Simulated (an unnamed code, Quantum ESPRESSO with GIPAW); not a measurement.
# From a shielding tensor to span, skew and asymmetry: 13C in LiCN

A GIPAW calculation (PBE, plane-wave PAW, Quantum ESPRESSO with GIPAW in a patched development version; no macroscopic shape term) gives this shielding tensor, in ppm and Cartesian axes, for one C site of LiCN (atom 5; CN; site symmetry m):

```
     72.93        0.00     -208.13
      0.00     -152.56        0.00
   -215.12        0.00       27.68
```

The cell is the Pnma form of a database entry, atoms relaxed, static and at 0 K.

To turn shieldings into shifts, lines fitted to measured solids are used. 13C: δ = (172.7 − σ) / 1.041, zero at TMS, fitted to 5 measured values, from C, C3H4O4 and SiC, with a scatter of 1.3 ppm r.m.s., with σ taken with the shape term of a sphere (4.8 ppm here). Kinds of site that fitted badly were split off after the misses were seen, so the scatter is that of the points kept.

**Task.** Find the isotropic shielding, the principal values, span and skew, and the reduced anisotropy and asymmetry, and turn them into shifts.

1. The isotropic value is a third of the trace: (72.93 − 152.56 + 27.68) / 3 = -17.3 ppm.

2. Line positions depend to first order on the symmetric part alone, (σ + σᵀ)/2. The antisymmetric part, at most 3.5 ppm here, drops out. Less the isotropic value, the symmetric part is

```
     90.25        0.00     -211.62
      0.00     -135.24        0.00
   -211.62        0.00       45.00
```

3. For this traceless matrix D, let p = tr(D²)/6 = 19672 and q = det(D)/2 = 2753848. With φ = arccos(q / p^(3/2)) / 3 = 1.18°, the eigenvalues are 2√p cos(φ + 120°·m): 280.5, -135.2 and -145.2. So σ11 = -162.5, σ22 = -152.6 and σ33 = 263.1 ppm.

4. Span Ω = σ33 − σ11 = 425.7 ppm. Skew κ = 3(σ_iso − σ22)/Ω = 0.95.

5. In the Haeberlen order, zz is the value farthest from σ_iso (263.1), yy the nearest (-152.6). The reduced anisotropy is σ_zz − σ_iso = 280.5 ppm and η = (σ_yy − σ_xx)/(σ_zz − σ_iso) = 0.04.

6. On the shift scale δ = (172.7 − σ − 4.8) / 1.041: δ_iso = 177.9 ppm, δ11 = 317.4, δ22 = 307.8, δ33 = -91.5 ppm. From the shielding alone, a static powder pattern of a rigid site has its edges at δ11 and δ33 and its peak at δ22. The line's scatter, 1.3 ppm, is the least error to expect on δ_iso. The slope was fitted to isotropic values, so its use on principal values is an assumption. The sphere's term is a rough estimate taken as isotropic; its anisotropy can move the principal values by a few ppm, most in hexagonal and trigonal cells, where this build's susceptibility is unreliable.

Measured cost of this study's runs, whether or not they are used above (PBE, LiCN, 12 atoms, k-mesh 3×6×3, cutoff 55 Ry), all on 4 MPI ranks of Arm Neoverse V1, shared host:

| program | run | wall time |
| --- | --- | --- |
| Quantum ESPRESSO | SCF | 56 s |
| Quantum ESPRESSO's gipaw.x | NMR shieldings | 11 min |

Each time is that of one step. Some steps read the files of earlier runs, which need not all be listed here.

[Banner, clock, file and message-heading lines were taken out of the pw.x and gipaw.x logs.]

[Logs are printed without paths, hosts, clocks, repeated set-up lines and the standing remarks that a program may print on its own settings, such as how far it seeks lower states.]

[Hosts, paths, dates, database ids (printed as entryN), source tags and the programs' standing remarks are cut or masked in the printed files.]

[This study's Quantum ESPRESSO runs used a patched development version (8.0dev).]
